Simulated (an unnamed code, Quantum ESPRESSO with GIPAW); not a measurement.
# Solid-state NMR of AlPO4 by GIPAW

The task is to compute the NMR parameters of AlPO4 site by site.

Method: DFT, PBEsol, plane-wave PAW (pslibrary 1.0.0 recipes), scalar-relativistic, GIPAW; a patched development version of the program, in Quantum ESPRESSO with GIPAW 8.0dev (patched build).

## (1) The structure

The structure is cubic, space group F-43m (No. 216). Conventional cell: a = 13.731 Å, b = 13.731 Å, c = 13.731 Å, α = 90.00°, β = 90.00°, γ = 90.00°. P has 4 O at 1.52 Å nearest. Nearest to P lie 4 O at 1.51 to 1.53 Å. Al has 4 O at 1.71 to 1.74 Å nearest. Al has 4 O at 1.71 Å nearest. Nearest to O lie 1 P at 1.53 Å and 1 Al at 1.74 Å. Nearest to O lie 1 P at 1.52 Å and 1 Al at 1.71 Å. Farther neighbours and most contacts between anions are not listed.

The cell is a computed entry of the Materials Project; it need not be the form that is stable at ambient conditions.

This structure had its atoms relaxed beforehand (DFT, PBEsol, plane-wave PAW (pslibrary 1.0.0 recipes), Quantum ESPRESSO with GIPAW), starting from the database entry, since shieldings follow bond lengths closely.

## (2) Self-consistent run

First the ground state. The response equations take the occupied wavefunctions as exact, so conv_thr is set much tighter than for an energy. No empty states are asked for: the response is solved without them. The mesh has a spacing of 0.40 Å⁻¹ at most. The PAW files were made with ld1.x from the pslibrary 1.0.0 recipes, with GIPAW reconstruction switched on.

File scf.in:

```
&control
  calculation = 'scf'
  prefix = 'x'
  outdir = './tmp/'
  pseudo_dir = './'
/
&system
  ibrav = 0
  nat = 30
  ntyp = 3
  ecutwfc = 55
  ecutrho = 330
  nbnd = 80
/
&electrons
  conv_thr = 1.0d-10
  mixing_beta = 0.7
  electron_maxstep = 100
/
ATOMIC_SPECIES
  P 30.974 P.pbesol-n-kjpaw_psl.1.0.0-gipaw.UPF
  Al 26.982 Al.pbesol-n-kjpaw_psl.1.0.0-gipaw.UPF
  O 15.999 O.pbesol-n-kjpaw_psl.1.0.0-gipaw.UPF
CELL_PARAMETERS angstrom
  0.00000000 6.86574128 6.86574128
  6.86574128 0.00000000 6.86574128
  6.86574128 6.86574128 0.00000000
ATOMIC_POSITIONS crystal
  P 0.50000000 0.50000000 0.50000000
  P 0.13524206 0.59427382 0.13524206
  P 0.59427382 0.13524206 0.13524206
  P 0.13524206 0.13524206 0.13524206
  P 0.13524206 0.13524206 0.59427382
  Al 0.36387080 0.36387080 0.90838761
  Al 0.90838761 0.36387080 0.36387080
  Al 0.36387080 0.36387080 0.36387080
  Al 0.36387080 0.90838761 0.36387080
  Al 0.00000000 0.00000000 -0.00000000
  O 0.53373091 0.24209971 0.98206966
  O 0.43596941 0.43596941 0.69209177
  O 0.69209177 0.43596941 0.43596941
  O 0.43596941 0.43596941 0.43596941
  O 0.53373091 0.24209971 0.24209971
  O 0.43596941 0.69209177 0.43596941
  O 0.53373091 0.98206966 0.24209971
  O 0.24209971 0.24209971 0.53373091
  O 0.24209971 0.53373091 0.24209971
  O 0.98206966 0.53373091 0.24209971
  O 0.24209971 0.53373091 0.98206966
  O 0.24209971 0.98206966 0.24209971
  O 0.07175512 0.78473465 0.07175512
  O 0.98206966 0.24209971 0.24209971
  O 0.07175512 0.07175512 0.07175512
  O 0.78473465 0.07175512 0.07175512
  O 0.07175512 0.07175512 0.78473465
  O 0.24209971 0.24209971 0.98206966
  O 0.24209971 0.98206966 0.53373091
  O 0.98206966 0.24209971 0.53373091
K_POINTS automatic
  2 2 2 0 0 0
```

The run is started by

```bash
$ mpirun -np 8 pw.x -nk 2 -in scf.in > scf.out
```

Log:

```text
using ibrav=0 with symmetry is DISCOURAGED, use correct ibrav instead

     bravais-lattice index     =            0
     lattice parameter (alat)  =      18.3485  a.u.
     unit-cell volume          =    4368.0631 (a.u.)^3
     number of atoms/cell      =           30
     number of atomic types    =            3
     number of electrons       =       160.00
     number of Kohn-Sham states=           80
     kinetic-energy cutoff     =      55.0000  Ry
     charge density cutoff     =     330.0000  Ry
     scf convergence threshold =      1.0E-10
     mixing beta               =       0.7000
     number of iterations used =            8  plain     mixing
     Exchange-correlation= SLA-PW-PSX-PSC
                           (   1   4  10   8   0   0   0)
[...]
P                 5.00    30.97400     P ( 1.00)
     Al                3.00    26.98200     Al( 1.00)
     O                 6.00    15.99900     O ( 1.00)

     24 Sym. Ops. (no inversion) found
[...]
number of k points=     3
[...]
Dense  grid:   442383 G-vectors     FFT dimensions: ( 108, 108, 108)

     Smooth grid:   240641 G-vectors     FFT dimensions: (  90,  90,  90)

     Check: negative core charge=   -0.000002

     Initial potential from superposition of free atoms

     starting charge     159.9883, renormalised to     160.0000

     negative rho (up, down):  1.594E-05 0.000E+00
     Starting wfcs are  120 randomized atomic wfcs

     Self-consistent Calculation

     iteration #  1     ecut=    55.00 Ry     beta= 0.70
     Davidson diagonalization with overlap
     ethr =  1.00E-02,  avg # of iterations =  2.0

     negative rho (up, down):  1.291E-05 0.000E+00

     total energy              =   -1283.30107681 Ry
     estimated scf accuracy    <       9.94670392 Ry

     iteration #  2     ecut=    55.00 Ry     beta= 0.70
     Davidson diagonalization with overlap
     ethr =  6.22E-03,  avg # of iterations =  8.0

     negative rho (up, down):  2.869E-05 0.000E+00

     total energy              =   -1289.58551501 Ry
     estimated scf accuracy    <       4.04650659 Ry

     iteration #  3     ecut=    55.00 Ry     beta= 0.70
     Davidson diagonalization with overlap
     ethr =  2.53E-03,  avg # of iterations =  3.7

[...]
total energy              =   -1289.44754910 Ry
     estimated scf accuracy    <       1.12481167 Ry

[...]
total energy              =   -1290.47801062 Ry
[...]
iteration # 30     ecut=    55.00 Ry     beta= 0.70
     Davidson diagonalization with overlap
     ethr =  1.00E-13,  avg # of iterations =  1.3

     negative rho (up, down):  4.938E-04 0.000E+00

     total energy              =   -1290.47801062 Ry
     estimated scf accuracy    <          2.1E-10 Ry

     iteration # 31     ecut=    55.00 Ry     beta= 0.70
     Davidson diagonalization with overlap
     ethr =  1.00E-13,  avg # of iterations =  2.0

     negative rho (up, down):  4.938E-04 0.000E+00

     End of self-consistent calculation
     [one-electron energies left out]

!    total energy              =   -1290.47801062 Ry
     total all-electron energy =     -8842.116052 Ry
     estimated scf accuracy    <          7.7E-11 Ry

     The total energy is the sum of the following terms:
     one-electron contribution =   -1012.91594909 Ry
     hartree contribution      =     571.42399069 Ry
     xc contribution           =    -185.83502786 Ry
     ewald contribution        =    -107.16363616 Ry
     one-center paw contrib.   =    -555.98738820 Ry

     convergence has been achieved in  31 iterations
[...]
JOB DONE.
```

Wall time 8.3 min (8 MPI ranks of Arm Neoverse N1, shared host); peak memory 3.1 GiB; 66 min of CPU time.

It converged in 31 cycles to an estimated accuracy of 8e-11 Ry, on 3 irreducible k-points.

## (3) Magnetic response

The job finds the current that a weak uniform field induces (applied as a long wave, q_gipaw) and the field that this current makes at each nucleus. On atoms with p or d valence electrons much of the paramagnetic part arises close to the nucleus, where the PAW partial waves rebuild the true states. pawproj makes the reconstruction use the PAW data sets' own projectors.

File nmr.in:

```
&inputgipaw
  job = 'nmr'
  prefix = 'x'
  tmp_dir = './tmp/'
  restart_mode = 'from_scratch'
  verbosity = 'low'
  q_gipaw = 0.01
  spline_ps = .true.
  conv_threshold = 1.0d-11
  use_nmr_macroscopic_shape = .false.
  pawproj(1) = .true.
  pawproj(2) = .true.
  pawproj(3) = .true.
/
```

The run is started by

```bash
$ mpirun -np 8 gipaw.x -in nmr.in > nmr.out
```

Log:

```text
[banner, memory and clock lines left out]
[a note of our patched build left out]

     Parallelizing q-star over 1 images

     IMPORTANT: XC functional enforced from input :
     Exchange-correlation= PBESOL
                           (   1   4  10   8   0   0   0)
     Any further DFT definition will be discarded
     Please, verify this is what you really want

     Check: negative core charge=   -0.000002

     negative rho (up, down):  4.938E-04 0.000E+00
[...]
alpha_pv=     40.6960 eV

     spline_ps is .false., expect some extrapolation errors

     q-space interpolation up to    66.00 Rydberg

     GIPAW job: nmr
     NMR macroscopic correction: no
[...]
Computing the magnetic susceptibility     isolve=0    ethr=  0.1000E-10
     Starting from scratch
     k-point #    1 of     3      pool #  1    cpu time:       4.3
[...]
End of magnetic susceptibility calculation

     f-sum rule (1st term):
          -151.2532         -0.0000          0.0000
             0.0000       -151.2532         -0.0000
             0.0000         -0.0000       -151.2532

     f-sum rule (2nd term):
            -3.6614         -0.0000         -0.0000
            -0.0000         -3.6614          0.0000
            -0.0000          0.0000         -3.6614

     f-sum rule (should be  -154.9039):
          -154.9146         -0.0000         -0.0000
             0.0000       -154.9146         -0.0000
             0.0000         -0.0000       -154.9146

[... susceptibilities left out ...]
     Contributions to the NMR chemical shifts: -------------------------------

     Macroscopic shape contribution in ppm:                    0.00
             0.0000          0.0000          0.0000
             0.0000          0.0000          0.0000
             0.0000          0.0000          0.0000

     Core contribution in ppm:

     Atom  1  P   pos: (  0.707107  0.707107  0.707107)  core sigma:         907.87
     Atom  2  P   pos: (  0.515846  0.191261  0.515846)  core sigma:         907.87
     Atom  3  P   pos: (  0.191261  0.515846  0.515846)  core sigma:         907.87
     Atom  4  P   pos: (  0.191261  0.191261  0.191261)  core sigma:         907.87
     Atom  5  P   pos: (  0.515846  0.515846  0.191261)  core sigma:         907.87
     Atom  6  Al  pos: (  0.899623  0.899623  0.514591)  core sigma:         765.91
     Atom  7  Al  pos: (  0.514591  0.899623  0.899623)  core sigma:         765.91
     Atom  8  Al  pos: (  0.514591  0.514591  0.514591)  core sigma:         765.91
     Atom  9  Al  pos: (  0.899623  0.514591  0.899623)  core sigma:         765.91
     Atom 10  Al  pos: (  0.000000  0.000000  0.000000)  core sigma:         765.91
     Atom 11  O   pos: (  0.865618  1.071833  0.548595)  core sigma:         270.50
     Atom 12  O   pos: (  0.797660  0.797660  0.616554)  core sigma:         270.50
     Atom 13  O   pos: (  0.616554  0.797660  0.797660)  core sigma:         270.50
     Atom 14  O   pos: (  0.616554  0.616554  0.616554)  core sigma:         270.50
     Atom 15  O   pos: (  0.342381  0.548595  0.548595)  core sigma:         270.50
     Atom 16  O   pos: (  0.797660  0.616554  0.797660)  core sigma:         270.50
     Atom 17  O   pos: (  0.865618  0.548595  1.071833)  core sigma:         270.50
     Atom 18  O   pos: (  0.548595  0.548595  0.342381)  core sigma:         270.50
     Atom 19  O   pos: (  0.548595  0.342381  0.548595)  core sigma:         270.50
     Atom 20  O   pos: (  0.548595  0.865618  1.071833)  core sigma:         270.50
[...]
Atom 29  O   pos: (  1.071833  0.548595  0.865618)  core sigma:         270.50
     Atom 30  O   pos: (  0.548595  1.071833  0.865618)  core sigma:         270.50

     Bare contribution in ppm:

     Atom  1  P   pos: (  0.707107  0.707107  0.707107)  bare sigma:         -35.34
[...]
Atom  2  P   pos: (  0.515846  0.191261  0.515846)  bare sigma:         -36.22
[...]
Atom  3  P   pos: (  0.191261  0.515846  0.515846)  bare sigma:         -36.22
[...]
Atom  4  P   pos: (  0.191261  0.191261  0.191261)  bare sigma:         -36.22
[...]
Atom  5  P   pos: (  0.515846  0.515846  0.191261)  bare sigma:         -36.22
[...]
Atom  6  Al  pos: (  0.899623  0.899623  0.514591)  bare sigma:         -14.39
[...]
Atom  7  Al  pos: (  0.514591  0.899623  0.899623)  bare sigma:         -14.39
[...]
Atom  8  Al  pos: (  0.514591  0.514591  0.514591)  bare sigma:         -14.39
[...]
Atom  9  Al  pos: (  0.899623  0.514591  0.899623)  bare sigma:         -14.39
[...]
Atom 10  Al  pos: (  0.000000  0.000000  0.000000)  bare sigma:         -14.21
[...]
Atom 11  O   pos: (  0.865618  1.071833  0.548595)  bare sigma:          54.56
[...]
Atom 12  O   pos: (  0.797660  0.797660  0.616554)  bare sigma:          60.79
[...]
Atom 13  O   pos: (  0.616554  0.797660  0.797660)  bare sigma:          60.79
[...]
Atom 14  O   pos: (  0.616554  0.616554  0.616554)  bare sigma:          60.79
[...]
Atom 11  O   pos: (  0.865618  1.071833  0.548595)  para_lq sigma:        -204.18
[...]
Atom 12  O   pos: (  0.797660  0.797660  0.616554)  para_lq sigma:        -202.81
[...]
Atom 13  O   pos: (  0.616554  0.797660  0.797660)  para_lq sigma:        -202.81
[...]
Atom 14  O   pos: (  0.616554  0.616554  0.616554)  para_lq sigma:        -202.81
[...]
Atom 15  O   pos: (  0.342381  0.548595  0.548595)  para_lq sigma:        -204.18
[...]
Atom 16  O   pos: (  0.797660  0.616554  0.797660)  para_lq sigma:        -202.81
[...]
Atom 17  O   pos: (  0.865618  0.548595  1.071833)  para_lq sigma:        -204.18
[...]
Atom 18  O   pos: (  0.548595  0.548595  0.342381)  para_lq sigma:        -204.18
[...]
Atom 19  O   pos: (  0.548595  0.342381  0.548595)  para_lq sigma:        -204.18
[...]
Atom 20  O   pos: (  0.548595  0.865618  1.071833)  para_lq sigma:        -204.18
[...]
Atom 29  O   pos: (  1.071833  0.548595  0.865618)  para_lq sigma:        -204.18
[...]
Atom 30  O   pos: (  0.548595  1.071833  0.865618)  para_lq sigma:        -204.18
[...]
Total NMR chemical shifts in ppm: ---------------------------------------
     (adopting the Simpson convention for anisotropy and asymmetry)-----------

     Atom  1  P   pos: (  0.707107  0.707107  0.707107)  Total sigma:         332.34
           332.3383         -0.0000          0.0000
            -0.0000        332.3383         -0.0000
             0.0000         -0.0000        332.3383

     P       1    anisotropy:      0.00    eta:    0.0000
[...]
Atom  2  P   pos: (  0.515846  0.191261  0.515846)  Total sigma:         317.12
           317.1228         -4.8861          4.8861
            -4.8861        317.1228         -4.8861
             4.8861         -4.8861        317.1228

     P       2    anisotropy:     14.66    eta:    0.0000
[...]
Atom  3  P   pos: (  0.191261  0.515846  0.515846)  Total sigma:         317.12
[... its tensor is left out ...]
     Atom  4  P   pos: (  0.191261  0.191261  0.191261)  Total sigma:         317.12
[... its tensor is left out ...]
     Atom  5  P   pos: (  0.515846  0.515846  0.191261)  Total sigma:         317.12
[... its tensor is left out ...]
     Atom  6  Al  pos: (  0.899623  0.899623  0.514591)  Total sigma:         518.07
           518.0720          5.8801         -5.8801
             5.8801        518.0720         -5.8801
            -5.8801         -5.8801        518.0720

     Al      6    anisotropy:     17.64    eta:    0.0000
[...]
Atom  7  Al  pos: (  0.514591  0.899623  0.899623)  Total sigma:         518.07
[... its tensor is left out ...]
     Atom  8  Al  pos: (  0.514591  0.514591  0.514591)  Total sigma:         518.07
[... its tensor is left out ...]
     Atom  9  Al  pos: (  0.899623  0.514591  0.899623)  Total sigma:         518.07
[... its tensor is left out ...]
     Atom 10  Al  pos: (  0.000000  0.000000  0.000000)  Total sigma:         526.52
           526.5214          0.0000          0.0000
             0.0000        526.5214          0.0000
             0.0000          0.0000        526.5214

     Al     10    anisotropy:     -0.00    eta:    0.0000
[...]
Atom 11  O   pos: (  0.865618  1.071833  0.548595)  Total sigma:         183.58
           154.7352         10.4260         -9.0305
            12.8617        241.2813        -12.8617
            -9.0305        -10.4260        154.7352

     O      11    anisotropy:     91.58    eta:    0.2409
[...]
Atom 12  O   pos: (  0.797660  0.797660  0.616554)  Total sigma:         204.79
           204.7892         36.0008        -36.0008
            36.0008        204.7892        -36.0008
           -36.0008        -36.0008        204.7892

     O      12    anisotropy:    108.00    eta:    0.0000
[...]
Atom 13  O   pos: (  0.616554  0.797660  0.797660)  Total sigma:         204.79
[... its tensor is left out ...]
     Atom 14  O   pos: (  0.616554  0.616554  0.616554)  Total sigma:         204.79
[... its tensor is left out ...]
     Atom 15  O   pos: (  0.342381  0.548595  0.548595)  Total sigma:         183.58
[... its tensor is left out ...]
     Atom 16  O   pos: (  0.797660  0.616554  0.797660)  Total sigma:         204.79
[... its tensor is left out ...]
     Atom 17  O   pos: (  0.865618  0.548595  1.071833)  Total sigma:         183.58
[... its tensor is left out ...]
     Atom 18  O   pos: (  0.548595  0.548595  0.342381)  Total sigma:         183.58
[... its tensor is left out ...]
     Atom 19  O   pos: (  0.548595  0.342381  0.548595)  Total sigma:         183.58
[... its tensor is left out ...]
     Atom 20  O   pos: (  0.548595  0.865618  1.071833)  Total sigma:         183.58
[... its tensor is left out ...]
     Atom 21  O   pos: (  1.071833  0.865618  0.548595)  Total sigma:         183.58
[... its tensor is left out ...]
     Atom 22  O   pos: (  0.865618  0.342381  0.865618)  Total sigma:         183.58
[... its tensor is left out ...]
     Atom 23  O   pos: (  0.605630  0.101477  0.605630)  Total sigma:         206.10
           206.0959        -32.8809         32.8809
           -32.8809        206.0959        -32.8809
            32.8809        -32.8809        206.0959

     O      23    anisotropy:     98.64    eta:    0.0000
[...]
Atom 24  O   pos: (  0.342381  0.865618  0.865618)  Total sigma:         183.58
[... its tensor is left out ...]
     Atom 25  O   pos: (  0.101477  0.101477  0.101477)  Total sigma:         206.10
[... its tensor is left out ...]
     Atom 26  O   pos: (  0.101477  0.605630  0.605630)  Total sigma:         206.10
[... its tensor is left out ...]
     Atom 27  O   pos: (  0.605630  0.605630  0.101477)  Total sigma:         206.10
[... its tensor is left out ...]
     Atom 28  O   pos: (  0.865618  0.865618  0.342381)  Total sigma:         183.58
[... its tensor is left out ...]
     Atom 29  O   pos: (  1.071833  0.548595  0.865618)  Total sigma:         183.58
[... its tensor is left out ...]
     Atom 30  O   pos: (  0.548595  1.071833  0.865618)  Total sigma:         183.58
[... its tensor is left out ...]
```

It took 43 min on 8 MPI ranks; peak memory 3.1 GiB.

The f-sum rule is met to 0.011 of 154.9 (0.007 %). Converged shieldings require that this miss be small, but a small miss does not prove them.

From the symmetric part of each tensor, with principal values σ11 ≤ σ22 ≤ σ33: σ_iso is their mean, the span is σ33 − σ11 and the skew 3(σ_iso − σ22)/span. (gipaw.x prints an anisotropy in another convention.)

```csv
site,atom no.,atoms in cell,σ_iso (ppm),span (ppm),skew
P(1),1,1,332.3,0.0,-
P(2),2,4,317.1,14.7,1.00
Al(1),6,4,518.1,17.6,1.00
Al(2),10,1,526.5,0.0,-
O(1),11,12,183.6,98.9,0.70
O(2),12,4,204.8,108.0,1.00
O(3),23,4,206.1,98.6,1.00
```

The macroscopic shape term is switched off. For a spherical sample the valence susceptibility of this run would add about 5 ppm to every site, a rough estimate, since the susceptibility converges slowly and lacks part of the PAW terms. Differences within the crystal don't depend on it, but shieldings of different compounds can't be compared to better than a few ppm without it.

P(1) and Al(2) sit on cubic site symmetry, where the tensor must be isotropic. An axis of order three or more runs through P(2), Al(1), O(2) and O(3), so two principal values coincide and the skew is ±1. In this run the largest span is that of O(2) (site symmetry 3m), with principal values 168.8, 168.8 and 276.8 ppm.

(Continued in part 2 of 2.)

[Banner, clock, file and message-heading lines were taken out of the pw.x and gipaw.x logs.]

[Logs are printed without paths, hosts, clocks, repeated set-up lines and the standing remarks that a program may print on its own settings, such as how far it seeks lower states.]

[Hosts, paths, dates, database ids (printed as entryN), source tags and the programs' standing remarks are cut or masked in the printed files.]

[Where no reference line passes its bar on scatter, no shift is given, so a measured shift of this compound may stand uncompared.]
